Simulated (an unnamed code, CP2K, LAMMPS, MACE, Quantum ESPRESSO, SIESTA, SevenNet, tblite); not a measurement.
# CP2K runs on Li+ BF4- in gamma-butyrolactone and acetonitrile and diethyl carbonate at 360 K (102 atoms)

Wanted: CP2K inputs and outputs for Li+ BF4- in gamma-butyrolactone and acetonitrile and diethyl carbonate at 360 K (102 atoms), checked against a plane-wave reference.

Method: the method is named at each step, in CP2K 2026.2.

## Step 1: The starting structure

The cell holds 102 atoms: 30 C, 12 O, 50 H, 4 N, 1 B, 4 F and 1 Li. Its edges and angles: a = 10.567 Å, b = 10.567 Å, c = 10.567 Å, α = 90.0°, β = 90.0°, γ = 90.0°. 3 gamma-butyrolactone, 4 acetonitrile, 2 diethyl carbonate, 1 Li+, 1 BF4- placed at random, at 1.06 g/cm³; overlaps pushed apart, then 10 ps at 550 K with stiff harmonic cages for PF6 and BF4 with UFF radii; Joung-Cheatham ions (J. Phys. Chem. B 112, 9020 (2008)); MMFF94 bonds, angles, torsions, charges and radii (Halgren, J. Comput. Chem. 17, 490 (1996)) in harmonic and 12-6 forms; charges of ions scaled by 0.8. Snapshot after 30 ps at 360 K and fixed volume.

The yardstick, on the same geometry:

```
method                                           : Kohn-Sham DFT, PBE, PAW, plane waves (unnamed code); cutoff 420 eV, Γ point, fermi-dirac smearing of 0.05 eV; PAW set soft_2
r.m.s. force component                           : 1.004 eV/Å
longest force                                    : 3.721 eV/Å
pressure                                         : 2.747 GPa
gap (highest filled to lowest empty level) : 4.334 eV
SCF cycles                                       : 10
time                                             : 5.8 s on 8 threads of Arm Neoverse V2, shared host
CPU time                                         : 40 s
```

## Step 2: PBE, DZVP-MOLOPT-SR, 600/50 Ry, OT DIIS

Method: Kohn-Sham DFT, PBE, GTH-PBE pseudopotentials, Gaussian and plane waves, DZVP-MOLOPT-SR-GTH, orbital transformation.

input.inp

```
&GLOBAL
  PROJECT cell
  RUN_TYPE ENERGY_FORCE
  PRINT_LEVEL LOW
&END GLOBAL
&FORCE_EVAL
  METHOD QS
  STRESS_TENSOR ANALYTICAL
  &DFT
    BASIS_SET_FILE_NAME BASIS_MOLOPT
    POTENTIAL_FILE_NAME GTH_POTENTIALS
    &MGRID
      CUTOFF 600
      REL_CUTOFF 50
      NGRIDS 5
    &END MGRID
    &QS
      EPS_DEFAULT 1.0E-12
    &END QS
    &SCF
      SCF_GUESS ATOMIC
      EPS_SCF 1.0E-06
      MAX_SCF 30
      &OT
        MINIMIZER DIIS
        PRECONDITIONER FULL_ALL
        ENERGY_GAP 0.001
      &END OT
      &OUTER_SCF
        EPS_SCF 1.0E-06
        MAX_SCF 8
      &END OUTER_SCF
      &PRINT
        &RESTART OFF
        &END RESTART
      &END PRINT
    &END SCF
    &XC
      &XC_FUNCTIONAL PBE
      &END XC_FUNCTIONAL
    &END XC
    &PRINT
      &MULLIKEN ON
      &END MULLIKEN
      &LOWDIN ON
      &END LOWDIN
      &HIRSHFELD ON
      &END HIRSHFELD
      &MO_CUBES
        NHOMO 1
        NLUMO 4
        WRITE_CUBE F
      &END MO_CUBES
    &END PRINT
  &END DFT
  &SUBSYS
    &CELL
      A 10.56699 0.00000 0.00000
      B 0.00000 10.56699 0.00000
      C 0.00000 0.00000 10.56699
    &END CELL
    &TOPOLOGY
      COORD_FILE_NAME structure.xyz
      COORD_FILE_FORMAT XYZ
    &END TOPOLOGY
    &KIND C
      BASIS_SET DZVP-MOLOPT-SR-GTH-q4
      POTENTIAL GTH-PBE-q4
    &END KIND
    &KIND O
      BASIS_SET DZVP-MOLOPT-SR-GTH-q6
      POTENTIAL GTH-PBE-q6
    &END KIND
    &KIND H
      BASIS_SET DZVP-MOLOPT-SR-GTH-q1
      POTENTIAL GTH-PBE-q1
    &END KIND
    &KIND N
      BASIS_SET DZVP-MOLOPT-SR-GTH-q5
      POTENTIAL GTH-PBE-q5
    &END KIND
    &KIND B
      BASIS_SET DZVP-MOLOPT-SR-GTH-q3
      POTENTIAL GTH-PBE-q3
    &END KIND
    &KIND F
      BASIS_SET DZVP-MOLOPT-SR-GTH-q7
      POTENTIAL GTH-PBE-q7
    &END KIND
    &KIND Li
      BASIS_SET DZVP-MOLOPT-SR-GTH-q3
      POTENTIAL GTH-PBE-q3
    &END KIND
  &END SUBSYS
  &PRINT
    &FORCES ON
    &END FORCES
    &STRESS_TENSOR ON
    &END STRESS_TENSOR
  &END PRINT
&END FORCE_EVAL
```

structure.xyz

```xyz
102

C 0.94374 4.38076 0.12881
C 1.54289 2.95464 0.56206
O 2.89092 3.03864 0.97692
C 3.03347 3.35967 2.27391
O 2.12312 3.56499 3.08736
O 4.34906 3.57946 2.46073
C 4.80006 3.92733 3.74927
C 4.62950 5.45035 3.90197
H 0.07513 4.45747 10.03970
H 0.78787 4.86536 1.05416
H 1.78646 4.78642 10.15181
H 0.95515 2.58426 1.40361
H 1.34655 2.20945 10.41102
H 4.35899 3.36527 4.58142
H 5.88708 3.75350 3.72423
H 5.14243 6.01262 3.13892
H 3.60725 5.74717 3.89341
H 5.07754 5.77412 4.87223
C 7.96075 1.90438 1.48075
C 7.89365 3.01719 0.57104
O 8.11767 4.18463 1.33841
C 7.55371 5.32418 0.77805
O 6.98394 5.47201 10.27302
O 7.71517 6.32223 1.69812
C 7.19454 7.54050 1.20400
C 8.25282 8.35035 0.55593
H 7.03973 2.02939 2.13855
H 7.97406 0.95536 0.94268
H 8.88916 1.91305 2.01248
H 8.79892 3.02396 10.52948
H 6.97252 3.06316 10.56414
H 6.25027 7.52253 0.64194
H 6.87192 8.15856 2.07567
H 8.92932 7.79527 10.46407
H 7.87780 9.21716 10.55167
H 8.86930 8.74006 1.43045
O 1.59171 10.51426 7.46452
C 0.81831 0.69626 6.89306
C 0.41898 1.93703 7.44835
C 10.50792 2.79423 6.34918
C 10.19789 1.78202 5.29850
O 0.51377 0.71031 5.54249
H 10.25960 1.73890 8.20432
H 1.22419 2.49941 7.93687
H 9.72765 3.40807 6.58577
H 0.75078 3.45974 6.07158
H 9.12417 1.47304 5.20350
H 10.39855 2.19202 4.32126
O 4.04536 5.63369 8.24331
C 3.07838 6.19236 7.70841
C 3.03801 7.57907 7.07555
C 1.79206 7.50827 6.21910
C 0.98231 6.48951 6.92941
O 1.95574 5.52833 7.32557
H 2.84823 8.35109 7.89555
H 3.89901 7.78069 6.46256
[... 42 atom lines left out ...]
F 5.52474 1.87469 7.29175
F 7.04491 3.43829 6.33502
F 6.84762 3.35407 8.49269
Li 5.81903 4.99502 8.65289
```

The run is started by

```bash
$ OMP_NUM_THREADS=1 mpirun -np 4 cp2k.psmp -i input.inp > output.txt
```

Numbers of over 12 decimals in the logs are rounded to 6 here.

The program printed:

```text
CP2K| version string:                                       CP2K version 2026.2
 CP2K| Input file name                                                 input.inp
 GLOBAL| Basis set file name                                        BASIS_MOLOPT
 GLOBAL| Potential file name                                      GTH_POTENTIALS
 GLOBAL| Run type                                                   ENERGY_FORCE
 GLOBAL| Total number of message passing processes                             4
 GLOBAL| Number of threads for this process                                    1
 TOTAL NUMBERS AND MAXIMUM NUMBERS
  Total number of            - Atomic kinds:                                   7
                             - Atoms:                                        102
                             - Shell sets:                                   102
                             - Shells:                                       409
                             - Primitive Cartesian functions:                509
                             - Cartesian basis functions:                    970
                             - Spherical basis functions:                    919
  Maximum angular momentum of- Orbital basis functions:                        2
                             - Local part of the GTH pseudopotential:          6
                             - Non-local part of the GTH pseudopotential:      0
 SCF PARAMETERS         Density guess:                                    ATOMIC
                        max_scf:                                              30
                        eps_scf:                                        1.00E-06
                        Outer loop SCF in use
                        eps_scf                                         1.00E-06
                        max_scf                                                8
 Extrapolation method: initial_guess
 Number of electrons:                                                        296
[... lines left out ...]
  Step     Update method    Convergence         Total energy    Change
[... lines left out ...]
  Total energy:                                              -539.869654
[... lines left out ...]
  Precond_solver : DEFAULT
  stepsize       :    0.15000000                  energy_gap     :    0.00100000
  eps_taylor     :   0.10000E-15                  max_taylor     :             4
  ----------------------------------- OT ---------------------------------------
  Step     Update method    Convergence         Total energy    Change
[...]
5 OT DIIS     0.15E+00    -       0.00000175      -539.8700278622 -5.93E-08
     6 OT DIIS     0.15E+00    -       0.00000056      -539.8700278747 -1.25E-08
  *** SCF run converged in     6 steps ***
  Electronic density on regular grids:       -296.0000000001       -0.0000000001
  Core density on regular grids:              295.9999999998       -0.0000000002
  Total charge density on r-space grids:       -0.0000000003
  Total charge density g-space grids:          -0.0000000003
  Overlap energy of the core charge distribution:               5.55188e-05
  Self energy of the core charge distribution:              -1337.947199
  Core Hamiltonian energy:                                    398.314574
  Hartree energy:                                             544.137623
  Exchange-correlation energy:                               -144.375082
  Total energy:                                              -539.870028
  outer SCF iter =    2 RMS gradient =   0.56E-06 energy =       -539.8700278747
  outer SCF loop converged in   2 iterations or   36 steps
 !-----------------------------------------------------------------------------!
                     Mulliken Population Analysis
 #  Atom  Element  Kind  Atomic population                           Net charge
       1     C        1          4.231035                             -0.231035
       2     C        1          4.015016                             -0.015016
       3     O        2          6.113178                             -0.113178
[...]
# Total charge                            296.000000                  0.000000
 !-----------------------------------------------------------------------------!
 !-----------------------------------------------------------------------------!
                           Hirshfeld Charges
  #Atom  Element  Kind  Ref Charge     Population                    Net charge
      1       C      1       4.000          5.243                        -1.243
      2       C      1       4.000          4.568                        -0.568
      3       O      2       6.000          6.411                        -0.411
[...]
101       F      6       7.000          7.355                        -0.355
    102       Li     7       3.000          3.328                        -0.328
  Total Charge                                                            0.000
 !-----------------------------------------------------------------------------!
 LOWDIN POPULATION ANALYSIS
 #  Atom  Element  Kind  Atomic population                           Net charge
[...]
101     F        6          6.691715                              0.308285
     102     Li       7          2.572409                              0.427591
 # Total charge                            296.000000                  0.000000
  Eigenvalues of the occupied subspace spin            1
      -1.67315467     -0.93805398     -0.90513318     -0.90430788
      -0.89286163     -0.89122722     -0.88911671     -0.88238146
      -0.87011324     -0.85934915     -0.82975872     -0.82931353
[...]
-0.10018274     -0.09170725     -0.09076586     -0.08179321
 Fermi Energy [eV] :   -2.225706
  Using OT eigensolver for additional unoccupied orbitals spin            1
  Lowest Eigenvalues of the unoccupied subspace spin            1
 OT| Eigensolver reached convergence in 209 iterations
       0.07866874      0.09926644      0.09998720      0.12015463
 HOMO - LUMO gap [eV] :    4.366392
 ENERGY| Total FORCE_EVAL ( QS ) energy [hartree]           -539.870028
 FORCES| Atomic forces [hartree/bohr]
 FORCES|   Atom     x               y               z               |f|
 FORCES|      1  3.49689582E-02 -3.80025647E-02 -4.83568138E-03   5.18691312E-02
 FORCES|      2 -5.93664392E-02  2.52355781E-02  1.17565188E-02   6.55699949E-02
 FORCES|      3  6.64018138E-03 -3.58439268E-03 -1.07022342E-02   1.30949492E-02
[...]
FORCES|    101 -1.08147834E-02  9.87438240E-03  2.25488734E-02   2.68870724E-02
 FORCES|    102  9.61711686E-03  6.56431361E-03 -9.62678041E-04   1.16835739E-02
 FORCES| Sum     1.64416591E-02 -1.29435820E-03  7.53873389E-03
 FORCES| Total atomic force                                       1.81338365E-02
 STRESS| Analytical stress tensor [bar]
 STRESS|                        x                   y                   z
 STRESS|      x        2.79062471989E+04   8.68168893582E+03  -4.88013951815E+03
 STRESS|      y        8.68168893582E+03   3.80105065966E+04  -4.74181988365E+02
 STRESS|      z       -4.88013951815E+03  -4.74181988365E+02   3.70469484259E+04
 STRESS| 1/3 Trace                                             3.43212340738E+04
```

Banners, paths, timers and routine set-up lines are dropped from the logs unmarked, and long logs keep their key lines alone; longer cuts are marked.

Against the reference:

| Property | Result |
| --- | --- |
| r.m.s. force component | 1.068 eV/Å |
| r.m.s. difference of force components | 167.5 meV/Å |
| longest difference of force vectors | 794.5 meV/Å |
| force difference over r.m.s. force | 16.68 % |
| slope of forces against the reference's | 1.051 |
| correlation of force components | 0.9888 |
| gap (highest filled to lowest empty level) | 4.366 eV |
| gap difference | 0.0327 eV |
| pressure | 3.432 GPa |
| pressure difference | 0.6846 GPa |

Length of the force difference by element (eV/Å):

```csv
element,atoms,mean,most
B,1,0.17,0.17
C,30,0.27,0.79
F,4,0.45,0.54
H,50,0.051,0.13
Li,1,0.034,0.034
N,4,0.70,0.78
O,12,0.39,0.55
```

The surroundings of B97, the only B atom, nearest first, numbered as they follow in the input and with coordinates relative to it.

```csv
atom,x,y,z,distance (Å),bonds,Mulliken charge (e),Fx,Fy,Fz (eV/Å)
B97,0.00,0.00,0.00,0.00,4,0.37,1.23,-1.52,1.28
F100,0.32,0.87,-0.96,1.34,1,-0.25,-0.26,1.68,-2.81
F99,-1.20,-0.70,-0.01,1.39,1,-0.29,-0.73,0.15,-0.55
F98,1.05,-0.95,0.01,1.42,1,-0.32,0.61,-0.90,0.57
F101,0.12,0.78,1.19,1.43,2,-0.34,-0.56,0.51,1.16
Li102,-0.91,2.43,1.35,2.92,4,0.65,0.49,0.34,-0.05
H94,-1.09,-1.36,2.66,3.18,1,0.07,3.44,1.14,-0.06
H45,3.00,0.84,-0.71,3.20,1,0.06,-2.61,1.53,0.78
H31,0.25,0.49,3.26,3.31,1,0.09,0.10,0.15,-0.16
H47,2.40,-1.10,-2.10,3.37,1,0.10,0.68,-0.14,0.77
H96,-2.48,-1.37,1.86,3.39,1,0.09,-1.17,0.21,-0.74
H72,1.07,-3.26,-0.02,3.43,1,0.11,0.24,-0.05,-0.85
```

Forces lie 17 % from the reference's.

The forces add up to 0.93 eV/Å instead of zero, usually a sign of too coarse a grid.

## Step 3: GFN1-xTB, OT DIIS

Method: GFN1-xTB tight binding (the program's own implementation), orbital transformation.

input.inp

```
&GLOBAL
  PROJECT cell
  RUN_TYPE ENERGY_FORCE
  PRINT_LEVEL LOW
&END GLOBAL
&FORCE_EVAL
  METHOD QS
  STRESS_TENSOR ANALYTICAL
  &DFT
    &QS
      METHOD XTB
      &XTB
        GFN_TYPE 1
        DO_EWALD T
        CHECK_ATOMIC_CHARGES F
      &END XTB
    &END QS
    &SCF
      SCF_GUESS ATOMIC
      EPS_SCF 1.0E-06
      MAX_SCF 30
      &OT
        MINIMIZER DIIS
        PRECONDITIONER FULL_SINGLE_INVERSE
      &END OT
      &OUTER_SCF
        EPS_SCF 1.0E-06
        MAX_SCF 8
      &END OUTER_SCF
      &PRINT
        &RESTART OFF
        &END RESTART
      &END PRINT
    &END SCF
    &PRINT
      &MULLIKEN ON
      &END MULLIKEN
      &MO_CUBES
        NHOMO 1
        NLUMO 4
        WRITE_CUBE F
      &END MO_CUBES
    &END PRINT
  &END DFT
  &SUBSYS
    &CELL
      A 10.56699 0.00000 0.00000
      B 0.00000 10.56699 0.00000
      C 0.00000 0.00000 10.56699
    &END CELL
    &COORD
      SCALED
      C 0.08931 0.41457 0.01219
      C 0.14601 0.27961 0.05319
      O 0.27358 0.28756 0.09245
      C 0.28707 0.31794 0.21519
      O 0.20092 0.33737 0.29217
      O 0.41157 0.33874 0.23287
      C 0.45425 0.37166 0.35481
      C 0.43811 0.51579 0.36926
      H 0.00711 0.42183 0.95010
      H 0.07456 0.46043 0.09976
      H 0.16906 0.45296 0.96071
      H 0.09039 0.24456 0.13283
      H 0.12743 0.20909 0.98524
      H 0.41251 0.31847 0.43356
      H 0.55712 0.35521 0.35244
      H 0.48665 0.56900 0.29705
      H 0.34137 0.54388 0.36845
      H 0.48051 0.54643 0.46108
      C 0.75336 0.18022 0.14013
      C 0.74701 0.28553 0.05404
[... 78 atom lines left out ...]
      F 0.52283 0.17741 0.69005
      F 0.66669 0.32538 0.59951
      F 0.64802 0.31741 0.80370
      Li 0.55068 0.47270 0.81886
    &END COORD
  &END SUBSYS
  &PRINT
    &FORCES ON
    &END FORCES
    &STRESS_TENSOR ON
    &END STRESS_TENSOR
  &END PRINT
&END FORCE_EVAL
```

The run is started by

```bash
$ OMP_NUM_THREADS=1 cp2k.psmp -i input.inp > output.txt
```

The program printed:

```text
CP2K| version string:                                       CP2K version 2026.2
 CP2K| Input file name                                                 input.inp
 GLOBAL| Basis set file name                                           BASIS_SET
 GLOBAL| Potential file name                                           POTENTIAL
 GLOBAL| Run type                                                   ENERGY_FORCE
 GLOBAL| Total number of message passing processes                             1
 GLOBAL| Number of threads for this process                                    1
                  #####   #####        #          ####### ######
                 #     # #     #      #              #    #     #
                 #     # #           #    ##   ##    #    #     #
[... lines left out ...]
 Number of electrons:                                                        294
[... lines left out ...]
  Step     Update method    Convergence         Total energy    Change
[... lines left out ...]
  *** SCF run converged in    20 steps ***
[... lines left out ...]
  Total energy:                                              -182.153288
[... lines left out ...]
  outer SCF loop converged in   1 iterations or   20 steps
[... lines left out ...]
       4     C          1                 3.245857                      0.754143
[...]
101     F          6                 7.388254                     -0.388254
     102     Li         7                 0.481754                      0.518246
 # Total charge                         294.000000                     -0.000000
  Eigenvalues of the occupied subspace spin            1
      -0.83558900     -0.83412524     -0.83249331     -0.83009523
      -0.82279451     -0.81992456     -0.81531854     -0.80701291
      -0.80252989     -0.79962247     -0.78523594     -0.78247813
[...]
-0.45513753     -0.45384159     -0.45297118     -0.45028784
      -0.44908799     -0.44728085     -0.44474282     -0.44360171
      -0.44222217     -0.44103028     -0.43922018
 Fermi Energy [eV] :  -11.951789
 ENERGY| Total FORCE_EVAL ( QS ) energy [hartree]           -182.153288
 FORCES| Atomic forces [hartree/bohr]
 FORCES|   Atom     x               y               z               |f|
 FORCES|      1  3.38207187E-02 -3.54626702E-02 -5.87191617E-03   4.93550543E-02
 FORCES|      2 -4.40887264E-02  2.49272606E-02  1.02787167E-02   5.16801329E-02
 FORCES|      3 -1.29547724E-02  2.04026494E-03  6.13817832E-03   1.44798496E-02
[...]
FORCES|    101 -1.19772604E-02 -2.59209881E-03  5.46424036E-03   1.34175879E-02
 FORCES|    102  6.18087604E-03  4.47922409E-03 -2.32442870E-03   7.97932615E-03
 FORCES| Sum     9.59475555E-15 -4.02195638E-15 -1.01958372E-14
 FORCES| Total atomic force                                       1.45667623E-14
 STRESS| Analytical stress tensor [bar]
 STRESS|                        x                   y                   z
 STRESS|      x       -5.45070966305E+03   9.82735914958E+03  -6.01197191150E+03
 STRESS|      y        9.82735914958E+03   1.65930997314E+03   5.28091518456E+02
 STRESS|      z       -6.01197191150E+03   5.28091518456E+02  -1.87119060320E+03
 STRESS| 1/3 Trace                                            -1.88753009770E+03
```

Compared with the plane-wave run:

```
r.m.s. force component                  : 1.006 eV/Å
r.m.s. difference of force components   : 392.7 meV/Å
longest difference of force vectors     : 1573 meV/Å
force difference over r.m.s. force      : 39.1 %
slope of forces against the reference's : 0.9257
correlation of force components         : 0.9237
pressure                                : -0.1888 GPa
pressure difference                     : -2.936 GPa
```

Against the first run (17 %), the force difference from the reference is 39 % (20 SCF steps against 36); the model has changed, so this is no error of the program alone.

[end of part 1 of 4]

[Also dropped from logs without a mark: logging warnings of Python, and SIESTA's first energy breakdown and zero terms.]

[Logs are printed without paths, hosts, clocks, repeated set-up lines and the standing remarks that a program may print on its own settings, such as how far it seeks lower states.]

[Hosts, paths, dates, database ids (printed as entryN), source tags and the programs' standing remarks are cut or masked in the printed files.]

[The MMFF94 radii named for the starting cell were scaled by 0.96; in molecules described by MMFF94, hydrogen bound to N, O or S took a small fixed 12-6 site in their place.]

[This study's Quantum ESPRESSO runs used version 7.5.]
